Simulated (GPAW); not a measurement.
**CsI (Fm-3m): G0W0 with GPAW, start to end**

How does a plane-wave GW calculation on CsI (Fm-3m) run from the first input to the gap?

Calculated with GPAW 26.7.0; LDA and many-body steps on it, plane waves.

## 1. The structure

The structure is cubic, space group Fm-3m (No. 225). The conventional cell has a = 7.810 Å, b = 7.810 Å, c = 7.810 Å, α = 90.00°, β = 90.00°, γ = 90.00°. Nearest to Cs lie 6 I at 3.91 Å. I has 6 Cs at 3.91 Å nearest. Farther neighbours and most contacts between anions are not listed.

Structure file:

```cif
data_structure
_symmetry_space_group_name_H-M 'P 1'
_symmetry_Int_Tables_number 1
_cell_length_a 5.5226
_cell_length_b 5.5226
_cell_length_c 5.5226
_cell_angle_alpha 60.000
_cell_angle_beta 60.000
_cell_angle_gamma 60.000
_cell_volume 119.10
loop_
_atom_site_label
_atom_site_type_symbol
_atom_site_fract_x
_atom_site_fract_y
_atom_site_fract_z
_atom_site_occupancy
Cs1 Cs 0.00000 0.00000 0.00000 1
I2 I 0.50000 0.50000 0.50000 1
```

The cell and positions are those that the Materials Project relaxed with its own functionals (PBE, PBE+U or r2SCAN), kept fixed. This is not the form that CsI usually takes at ambient conditions. Spin-orbit coupling is left out unless a step names it.

## 2. Ground state

This step: GPAW 26.7.0; DFT, LDA, plane waves, PAW.

The ground-state density comes first.

Contents of run.py:

```python
import json
import numpy as np
from gpaw.mpi import world
from ase import Atoms
from gpaw import GPAW, PW, FermiDirac

atoms = Atoms(['Cs', 'I'],
    cell=[[0.0000000000, 3.9050812520, 3.9050812520],
      [3.9050812520, 0.0000000000, 3.9050812520],
      [3.9050812520, 3.9050812520, 0.0000000000]],
    scaled_positions=[[0.0000000000, 0.0000000000, 0.0000000000],
      [0.5000000000, 0.5000000000, 0.5000000000]],
    pbc=(True, True, True))
calc = GPAW(mode=PW(450),
    xc='LDA',
    kpts={'size': (6, 6, 6), 'gamma': True},
    occupations=FermiDirac(0.001),
    nbands=-7,
    convergence={'density': 1e-6, 'bands': -3},
    maxiter=100,
    txt='gs.txt')
atoms.calc = calc
res = {'energy': atoms.get_potential_energy()}
kpts = calc.get_ibz_k_points()
res['kpts'] = kpts
res['eigenvalues'] = [calc.get_eigenvalues(kpt=k) for k in range(len(kpts))]
res['n_electrons'] = calc.get_number_of_electrons()
calc.write('gs.gpw')

if world.rank == 0:
    with open('result.json', 'w') as f:
        json.dump(res, f, default=lambda x: x.tolist())
```

On the command line:

```bash
> mpirun -n 4 gpaw python run.py
```

Numbers of over 12 decimals in the logs are rounded to 6 here.

The log of the run:

```text
__  _  _
 | _ |_)|_||  |
 |__||  | ||/\| - 26.7.0

Input parameters:
  mode=PW(ecut=450.000000),
  convergence={'density': 1e-06, 'bands': -3},
  kpts=MonkhorstPack(size=(6, 6, 6), gamma=True),
  maxiter=100,
  nbands=-7,
  occupations=Occupations(name='fermi-dirac', width=0.001, fixmagmom=False),
  xc=XC(name='LDA')
  [... matrices ...]
Diagonalizing LCAO Hamiltonian
Converting LCAO to pw mode

                   I

       Cs

Atoms  # Å, Bohr magnetons
|   | symbol |        x |        y |        z |    initial magnetic moments |
| 0 |     Cs | 0.000000 | 0.000000 | 0.000000 | ( 0.0000,  0.0000,  0.0000) |
| 1 |      I | 3.905081 | 3.905081 | 3.905081 | ( 0.0000,  0.0000,  0.0000) |

Unit cell  # Å
| periodic |        x |        y |        z |  lengths |    angles |
|      yes | 0.000000 | 3.905081 | 3.905081 | 5.522619 | 60.000000 |
|      yes | 3.905081 | 0.000000 | 3.905081 | 5.522619 | 60.000000 |
|      yes | 3.905081 | 3.905081 | 0.000000 | 5.522619 | 60.000000 |

Number of symmetries: 48
Symmetry operations  # r_c * U_cc + t_c -> r_c
|    | kind |            matrix            |
|  0 |  σ   |  1, 0, 0,  1, 0,-1,  1,-1, 0 |
|  1 |  C2  |  1, 0, 0,  1,-1, 0,  1, 0,-1 |
|  2 |  E   |  1, 0, 0,  0, 1, 0,  0, 0, 1 |
|  3 |  σ   |  1, 0, 0,  0, 0, 1,  0, 1, 0 |
|  4 |  C4  |  1, 0,-1,  1, 0, 0,  1,-1, 0 |
|  5 |  S6  |  1, 0,-1,  1,-1, 0,  1, 0, 0 |
|  6 |  σ   |  1, 0,-1,  0, 1,-1,  0, 0,-1 |
|  7 |  C3  |  1, 0,-1,  0, 0,-1,  0, 1,-1 |
|  8 |  S6  |  1,-1, 0,  1, 0, 0,  1, 0,-1 |
|  9 |  C4  |  1,-1, 0,  1, 0,-1,  1, 0, 0 |
| 10 |  C3  |  1,-1, 0,  0,-1, 1,  0,-1, 0 |
| 11 |  σ   |  1,-1, 0,  0,-1, 0,  0,-1, 1 |
| 12 |  σ   |  0, 1, 0,  1, 0, 0,  0, 0, 1 |
| 13 |  C4  |  0, 1, 0,  0, 1,-1, -1, 1, 0 |
| 14 |  C3  |  0, 1, 0,  0, 0, 1,  1, 0, 0 |
| 15 |  S6  |  0, 1, 0, -1, 1, 0,  0, 1,-1 |
| 16 |  C2  |  0, 1,-1,  1, 0,-1,  0, 0,-1 |
| 17 |  σ   |  0, 1,-1,  0, 1, 0, -1, 1, 0 |
| 18 |  S4  |  0, 1,-1,  0, 0,-1,  1, 0,-1 |
| 19 |  C4  |  0, 1,-1, -1, 1, 0,  0, 1, 0 |
| 20 |  C3  |  0, 0, 1,  1, 0, 0,  0, 1, 0 |
| 21 |  σ   |  0, 0, 1,  0, 1, 0,  1, 0, 0 |
| 22 |  S6  |  0, 0, 1,  0,-1, 1, -1, 0, 1 |
| 23 |  C4  |  0, 0, 1, -1, 0, 1,  0,-1, 1 |
| 24 |  S4  |  0, 0,-1,  1, 0,-1,  0, 1,-1 |
| 25 |  C3  |  0, 0,-1,  0, 1,-1,  1, 0,-1 |
| 26 |  C2  |  0, 0,-1,  0,-1, 0, -1, 0, 0 |
| 27 |  S6  |  0, 0,-1, -1, 0, 0,  0,-1, 0 |
| 28 |  S4  |  0,-1, 1,  1,-1, 0,  0,-1, 0 |
| 29 |  C4  |  0,-1, 1,  0, 0, 1, -1, 0, 1 |
| 30 |  C2  |  0,-1, 1,  0,-1, 0,  1,-1, 0 |
| 31 |  σ   |  0,-1, 1, -1, 0, 1,  0, 0, 1 |
| 32 |  C3  |  0,-1, 0,  1,-1, 0,  0,-1, 1 |
| 33 |  S6  |  0,-1, 0,  0, 0,-1, -1, 0, 0 |
| 34 |  S4  |  0,-1, 0,  0,-1, 1,  1,-1, 0 |
| 35 |  C2  |  0,-1, 0, -1, 0, 0,  0, 0,-1 |
| 36 |  C2  | -1, 1, 0,  0, 1, 0,  0, 1,-1 |
| 37 |  S6  | -1, 1, 0,  0, 1,-1,  0, 1, 0 |
| 38 |  S4  | -1, 1, 0, -1, 0, 1, -1, 0, 0 |
| 39 |  C3  | -1, 1, 0, -1, 0, 0, -1, 0, 1 |
| 40 |  S6  | -1, 0, 1,  0, 0, 1,  0,-1, 1 |
| 41 |  C2  | -1, 0, 1,  0,-1, 1,  0, 0, 1 |
| 42 |  C3  | -1, 0, 1, -1, 1, 0, -1, 0, 0 |
| 43 |  S4  | -1, 0, 1, -1, 0, 0, -1, 1, 0 |
| 44 |  C2  | -1, 0, 0,  0, 0,-1,  0,-1, 0 |
| 45 |  i   | -1, 0, 0,  0,-1, 0,  0, 0,-1 |
| 46 |  σ   | -1, 0, 0, -1, 1, 0, -1, 0, 1 |
| 47 |  C2  | -1, 0, 0, -1, 0, 1, -1, 1, 0 |

BZ-sampling:
  Number of BZ points: 216
  Number of IBZ points: 16

  Monkhorst-Pack size: [6, 6, 6]
  Monkhorst-Pack shift: [0.083333, 0.083333, 0.083333]

K-points  # in reciprocal-cell coordinates
|     |                                coordinates |     weight |
|   0 | (  0.00000000,   0.00000000,   0.00000000) | 0.00462963 |
|   1 | (  0.16666667,   0.16666667,   0.00000000) | 0.02777778 |
|   2 | (  0.16666667,   0.16666667,   0.16666667) | 0.03703704 |
|   3 | (  0.33333333,   0.16666667,   0.16666667) | 0.05555556 |
|   4 | (  0.33333333,   0.33333333,  -0.33333333) | 0.05555556 |
|   5 | (  0.33333333,   0.33333333,   0.00000000) | 0.02777778 |
|   6 | (  0.33333333,   0.33333333,   0.16666667) | 0.11111111 |
|   7 | (  0.33333333,   0.33333333,   0.33333333) | 0.03703704 |
|   8 | (  0.50000000,   0.33333333,  -0.33333333) | 0.11111111 |
|   9 | (  0.50000000,   0.33333333,  -0.16666667) | 0.05555556 |
| ... |                                            |            |
|  15 | (  0.50000000,   0.50000000,   0.50000000) | 0.01851852 |

Plane wave coefficients: 2637
Cutoff: 450.000000 eV

Spin-components: 1 (collinear spins)
Bands:           15
Projectors:      10
Spin-degeneracy: 2
Datatype:        complex128

  Storage: CPU
  Wave functions: 10_126_080 bytes (2_531_520 per core)
  Projectors: 14_176_512 bytes (3_544_128 per core)
  [... matrices ...]
Parallelization:
  kpt:    4
  domain: 1
  band:   1

Density:
  Valence electrons: 16.0
  Components: 1
  Grid points: [28 28 28]
  Charge: 0.0  # |e|

Potential:
  Grid points: [28 28 28]

species:
  Cs:
    name:    Caesium
    Z:       55.0
    valence: 9
    core:    46
    charge:  0.0  # [|e|]
    compensation charges:
      type: gauss
      rc: 0.33  # [Å]
      lmax: 2
    cutoffs:
      filter: 2.06  # [Å]
      core: 2.51  # [Å]
    projectors
    | kind |    occ | energy [eV] | rcut [Å] |
    |   5s |  2.000 |     -26.872 |    1.164 |
    |   6s |  1.000 |      -2.224 |    1.164 |
    |   5p |  6.000 |     -13.611 |    1.058 |
    |    p |        |      13.601 |    1.058 |
    |    d |        |       0.000 |    1.058 |

    Using partial waves for Cs as LCAO basis

  I:
    name:    Iodine
    Z:       53.0
    valence: 7
    core:    46
    charge:  0.0  # [|e|]
    compensation charges:
      type: gauss
      rc: 0.37  # [Å]
      lmax: 2
    cutoffs:
      filter: 2.06  # [Å]
      core: 2.90  # [Å]
    projectors
    | kind |    occ | energy [eV] | rcut [Å] |
    |   5s |  2.000 |     -17.626 |    1.164 |
    |   5p |  5.000 |      -7.241 |    1.164 |
    |    s |        |       9.585 |    1.164 |
    |    p |        |      19.970 |    1.164 |
    |    d |        |       0.000 |    1.164 |

    Using partial waves for I as LCAO basis

Reference energy: -405017.750494  # eV

eigensolver:
  PPCG
  Converge bands: -3
  niter=2

density mixing:
  MSR1-Mixer
  Pratt-step length: 0.05
  Maximum mixing coefficient: 0.75
  Old densities: 10
  SVD Regularization: 0.005
  Good broyden scale: 1.0
  Trust region scale: 1.0
  Backstep threshold: 4.0
  History deletion threshold: 6.0
  Fourier metric: weight=20.0, sigma=0.015

occupation numbers:
  Fermi-Dirac:
    width: 0.0010  # eV

poisson solver:
  ecut: 3600.000000  # eV

xc functional:
  name: None

Initialization done in: 0.776 s

convergence criteria:
- Maximum integral of absolute [dens]ity change: 1e-06 electrons / valence electron
- Maximum [total energy] change in last 3 cyles: 0.0005 eV / valence electron
- Maximum integral of absolute [eigenst]ate change: 4e-08 eV^2 / valence electron
maximum number of iterations: 100

SCF iterations
|iter     |     time |      energy | eigst |  dens |
|iter:   1|  |   -6.245391 | +1.34 |       |
|iter:   2|  |   -6.209400 | +0.21 | -1.26 |
|iter:   3|  |   -6.028203 | -0.38 | -1.29 |
|iter:   4|  |   -6.024765 | -1.36 | -1.80 |
|iter:   5|  |   -6.024466c| -1.76 | -2.26 |
|iter:   6|  |   -6.024475c| -3.17 | -2.92 |
|iter:   7|  |   -6.024476c| -3.87 | -3.58 |
|iter:   8|  |   -6.024476c| -4.37 | -4.43 |
|iter:   9|  |   -6.024476c| -4.95 | -5.30 |
|iter:  10|  |   -6.024476c| -5.57 | -5.70 |
|iter:  11|  |   -6.024476c| -6.30 | -6.66c|
|iter:  12|  |   -6.024476c| -6.80 | -7.19c|
|iter:  13|  |   -6.024476c| -7.49c| -7.44c|

Converged in 13 steps
SCF loop duration: 3.103 s (0.239 s/step)
Energy contributions relative to reference atoms: (reference = -405017.750494)
  [... matrices ...]
Energy contributions:
  Kinetic:           4.645667
  Coulomb:          -4.920618
  Zero:             -0.055993
  External:          0.000000
  Xc:               -5.693532
  Entropy:          -0.000000
  Spinorbit:         0.000000
  ----------------------------
  Free energy:      -6.024476
  Extrapolated:     -6.024476

dipole moment: (-43.980069, -43.980069, -43.980069)  # |e|*Ang

Fermi level: 1.962
Eigenvalues  # (at kpt = [0.000, 0.000, 0.000])
| band index |      eig [eV] | occ [0-2] |
|          0 |       -19.571 |     2.000 |
|          1 |        -9.884 |     2.000 |
|          2 |        -6.327 |     2.000 |
|          3 |        -6.327 |     2.000 |
|          4 |        -6.327 |     2.000 |
|          5 |         0.392 |     2.000 |
|          6 |         0.392 |     2.000 |
|          7 |         0.392 |     2.000 |
|          8 |         3.934 |     0.000 |
|          9 |         5.880 |     0.000 |
|         10 |         5.880 |     0.000 |
|         11 |         5.880 |     0.000 |
|         12 |         6.489 |     0.000 |
|         13 |         6.489 |     0.000 |
|         14 |         8.869 |     0.000 |

Gap: 3.542 eV
Transition (v -> c):
  (s=0, k=0, n=7, [0.00, 0.00, 0.00]) -> (s=0, k=0, n=8, [0.00, 0.00, 0.00])
No difference between direct/indirect transitions
# Writing to gs.gpw (mode='')
  [... matrices ...]
```

The job ended after 5.4 s (4 MPI ranks of Arm Neoverse V2, shared host; peak memory 0.66 GiB).

Numbers from this step:

```
total energy               : -6.024 eV
gap                        : 3.542 eV
k of the valence top       : 0, 0, 0
k of the conduction bottom : 0, 0, 0
least direct gap           : 3.542 eV
```

The gap is direct, at Γ.

## 3. Empty states on the mesh, 4×4×4 mesh, 151 bands

The sums over transitions need many empty states on a uniform mesh; this step solves for them.

Contents of run.py:

```python
import json
import numpy as np
from gpaw.mpi import world
from gpaw import GPAW

calc = GPAW('gs.gpw').fixed_density(kpts={'size': (4, 4, 4), 'gamma': True},
    nbands=176,
    convergence={'bands': 151},
    txt='nscf.txt')
calc.write('full.gpw', mode='all')
res = {}
kpts = calc.get_ibz_k_points()
res['kpts'] = kpts
res['eigenvalues'] = [calc.get_eigenvalues(kpt=k) for k in range(len(kpts))]
res['n_electrons'] = calc.get_number_of_electrons()

if world.rank == 0:
    with open('result.json', 'w') as f:
        json.dump(res, f, default=lambda x: x.tolist())
```

On the command line:

```bash
> mpirun -n 4 gpaw python run.py
```

The log of the run:

```text
Diagonalizing LCAO Hamiltonian
Converting LCAO to pw mode
convergence criteria:
- Maximum integral of absolute [eigenst]ate change: 4e-08 eV^2 / valence electron
maximum number of iterations: 100

SCF iterations
|iter     |     time |      energy | eigst |  dens |
|iter:   1|  |             | +4.42 |       |
|iter:   2|  |             | +3.24 |       |
|iter:   3|  |             | +2.12 |       |
[...]
|iter:  14|  |             | -6.93 |       |
|iter:  15|  |             | -7.27 |       |
|iter:  16|  |             | -7.59c|       |
SCF steps: 16
  __  _  _
 | _ |_)|_||  |
 |__||  | ||/\| - 26.7.0

Input parameters:
  mode=PW(ecut=450.000000),
  convergence={'bands': 151},
  gpts=array([28, 28, 28]),
  kpts=MonkhorstPack(size=(4, 4, 4), gamma=True),
  maxiter=100,
  nbands=176,
  occupations=Occupations(name='fermi-dirac', width=0.001, fixmagmom=False),
  parallel={},
  xc=XC(name='LDA')
# Writing to full.gpw (mode='all')
  [... matrices ...]

timing:  # [seconds]
  Total: 0.035  # ━━━━━━━━━━━━━━━━━━━━━━━━━━━━━━━━━━━━━━━━━━━━━━━━━━━━━━━━━━━
```

Run time: 28 s. Hardware: 4 MPI ranks; peak memory 0.84 GiB; 1.9 min of CPU time.

Numbers from this step:

```
gap                                                           : 3.542 eV
k of the valence top                                          : 0, 0, 0
k of the conduction bottom                                    : 0, 0, 0
least direct gap                                              : 3.542 eV
k points computed                                             : 8
lowest point of the top converged band, above the valence top : 61.3861 eV
```

On this mesh the gap is 3.542 eV.

## 4. Screening and self-energy, 4×4×4 mesh, 141 bands, screening to 65 eV

G0W0 replaces the xc potential by the self-energy, built once from these orbitals. Only a window of levels is corrected, while the sums run over the empty bands that the input names.

This step: G0W0 on LDA, plane waves, PAW.

Contents of run.py:

```python
import json
import numpy as np
from gpaw.mpi import world
from gpaw.response.g0w0 import G0W0

gw = G0W0('full.gpw',
    filename='gw',
    kpts=[0],
    bands=(6, 10),
    ecut=65,
    nbands=141,
    integrate_gamma='WS',
    ppa=True)
gw.calculate()
res = {mode: {k: v for k, v in r.items() if k != 'sigma_eskwn'}
       for mode, r in gw.all_results.items()}

if world.rank == 0:
    with open('result.json', 'w') as f:
        json.dump(res, f, default=lambda x: x.tolist())
```

On the command line:

```bash
> mpirun -n 4 gpaw python run.py
```

The log of the run:

```text
Using integrator: PointIntegrator
FrequencyGridDescriptor(from 0.000+0.000j to 0.000+27.211j eV, 2 points)
Nonperiodic BCs:  [False False False]
Using integrator: PointIntegrator
FrequencyGridDescriptor(from 0.000+0.000j to 0.000+27.211j eV, 2 points)
Nonperiodic BCs:  [False False False]
  ___  _ _ _
 |   || | | |
 | | || | | |
 |__ ||_____|
 |___|

BZ k-points: Symmetries present (total): 48

  [... matrices ...]
64 k-points: 4 x 4 x 4 Monkhorst-Pack grid + [1/8,1/8,1/8]
8 k-points in the irreducible part of the Brillouin zone
       k-points in crystal coordinates                weights
   0:     0.00000000    0.00000000    0.00000000          1/64
   1:     0.25000000    0.25000000    0.00000000          6/64
   2:     0.25000000    0.25000000    0.25000000          8/64
   3:     0.50000000    0.25000000   -0.25000000          6/64
   4:     0.50000000    0.25000000    0.25000000         12/64
   5:     0.50000000    0.50000000    0.00000000          3/64
   6:     0.50000000    0.50000000    0.25000000         24/64
   7:     0.50000000    0.50000000    0.50000000          4/64

Distributing spins, k-points and bands (1 x 1 x 4) over 4 processes
Number of blocks: 1

Quasi particle states:
k-points (IBZ indices): [0]
Band range: (6, 10)
  [... matrices ...]
Computational parameters:
Plane wave cut-off: 65 eV
Number of bands: 141
Coulomb cutoff: None
Broadening: 0.1 eV

fxc modes: GW
Kernel: RPA
Using Godby-Needs plasmon-pole approximation:
  Fitting energy: i*E0, E0 = 1.000 Hartree
Summing all q:

Calculating screened Coulomb potential
No Coulomb truncation
FrequencyGridDescriptor(from 0.000+0.000j to 0.000+27.211j eV, 2 points)
Removing empty qpoint cache files...

Calculating chi0 body with:
    Ground state adapter containing:
    Number of spins: 1
    Number of kpoints: 64
    Number of irreducible kpoints: 8
    Number of completely occupied states: 8
    Number of partially occupied states: 8
    Occupied states memory: 2.6796875 M / cpu

    Linear response parametrization:
    q_c: [0.0, 0.0, 0.0]
    Number of frequency points: 2
    Planewave cutoff: 65.0
    Number of bands: 141
    Number of planewaves: 137
    Broadening (eta): 1e-06
    comm.size: 4
    kncomm.size: 4
    blockcomm.size: 1

    Memory estimate of potentially large arrays:
        chi0_wGG: 0.572784 M / cpu
Integrating chi0 body.

Symmetries of q_c:
    Direct symmetries (Uq -> q): 48
    Indirect symmetries (TUq -> q): 0
In total 48 allowed symmetries.

  [... matrices ...]
8 groups of equivalent kpoints. 87.5% reduction.

Integral kind: response function
Integrating chi0 head and wings.

Symmetries of q_c:
    Direct symmetries (Uq -> q): 48
    Indirect symmetries (TUq -> q): 0
In total 48 allowed symmetries.

  [... matrices ...]
8 groups of equivalent kpoints. 87.5% reduction.

Integral kind: response function wings

Calculating chi0 body with:
    Ground state adapter containing:
    Number of spins: 1
    Number of kpoints: 64
    Number of irreducible kpoints: 8
    Number of completely occupied states: 8
    Number of partially occupied states: 8
    Occupied states memory: 2.6796875 M / cpu

    Linear response parametrization:
[... the further q-points ...]

Results:
f:      Occupation numbers
eps:     KS-eigenvalues [eV]
vxc:     KS vxc [eV]
exx:     Exact exchange [eV]
sigma:   Self-energies [eV]
dsigma:  Self-energy derivatives
Z:       Renormalization factors
qp:      QP-energies [eV]

k-point 0 (0): (0.000, 0.000, 0.000)                GW
band       f     eps     vxc     exx   sigma  dsigma       Z      qp
                                                                   GW
   6   1.000   0.392 -14.090 -16.989   1.497  -0.223   0.818  -0.755
   7   1.000   0.392 -14.090 -16.989   1.497  -0.223   0.818  -0.755
   8   0.000   3.934  -7.595  -3.806  -2.683  -0.158   0.863   4.889
   9   0.000   5.880  -7.699  -3.516  -2.876  -0.173   0.853   6.994
```

Run time: 32 s. Hardware: 4 MPI ranks; peak memory 1.3 GiB.

Numbers from this step:

| Item | Value |
| --- | --- |
| G0W0 gap on the points computed | 5.644 eV |
| least direct G0W0 gap on the computed points | 5.644 eV |
| Z at the valence top | 0.8177 |
| Z at the conduction bottom | 0.8633 |
| starting gap on the mesh | 3.542 eV |
| k of the valence top | 0, 0, 0 |
| k of the conduction bottom | 0, 0, 0 |

The gap on the mesh goes from 3.54 eV to 5.64 eV, a correction of +2.10 eV.

Limits: finite bands, cutoff and mesh; no spin-orbit coupling. v1 is the top filled band, c1 the lowest empty one. The levels before and after the correction (eV, zero at the valence-band top of each column):

```tsv
	conduction bottom	valence top
Kohn-Sham	3.54	0.00
G0W0	5.64	0.00
```

```tsv
	level	energy (eV)
Kohn-Sham	Γ v2-v1	0.000
Kohn-Sham	Γ c1	3.542
Kohn-Sham	Γ c2	5.488
G0W0	Γ v2-v1	0.000
G0W0	Γ c1	5.644
G0W0	Γ c2	7.749
```

## 5. Where the time went

Times are wall times on 4 MPI ranks of Arm Neoverse V2, shared host, good to a factor of about two.

```tsv
step	time	share	memory (GiB)
ground state	5.4 s	8 %	0.66
empty states on the mesh	28 s	43 %	0.84
screening and self-energy	32 s	49 %	1.3
```

## 6. Results

| Item | Value |
| --- | --- |
| LDA gap | 3.54 eV, direct |
| G0W0 gap on the mesh | 5.64 eV |
| GW settings | 4×4×4 mesh, 141 bands, screening to 65 eV, Godby-Needs plasmon pole |
| known limits | not at the basis limit; no spin-orbit coupling |

**Reading.** G0W0 moves the gap on the mesh from 3.54 eV to 5.64 eV (+2.10 eV), with Z of 0.82 and 0.86 at the edges. Only 1 of the mesh's irreducible points was corrected, so a valley elsewhere could overtake. Bands and cutoff are finite, so the gap is not at the basis limit. The miss can reach some tenths of an eV and take either sign; the mesh is an error of its own. These stock PAW sets were not made for GW; the filled d or f shell of I lies in the frozen core, which bears on start and correction. In the G0W0 run levels were corrected at 1 k point alone, so a gap called «on the mesh» is the least over those, and an edge elsewhere would be missed. The many-body steps are scalar-relativistic: spin-orbit coupling is not in them.

[Paths, hosts, dates, memory and timing lines, banners, echoed tables and standing remarks are left out of the program output.]

[Logs are printed without paths, hosts, clocks, repeated set-up lines and the standing remarks that a program may print on its own settings, such as how far it seeks lower states.]

[Runs of the session that timed out or met a known fault of the program may be left out.]

[Hosts, paths, dates, database ids (printed as entryN), source tags and the programs' standing remarks are cut or masked in the printed files.]
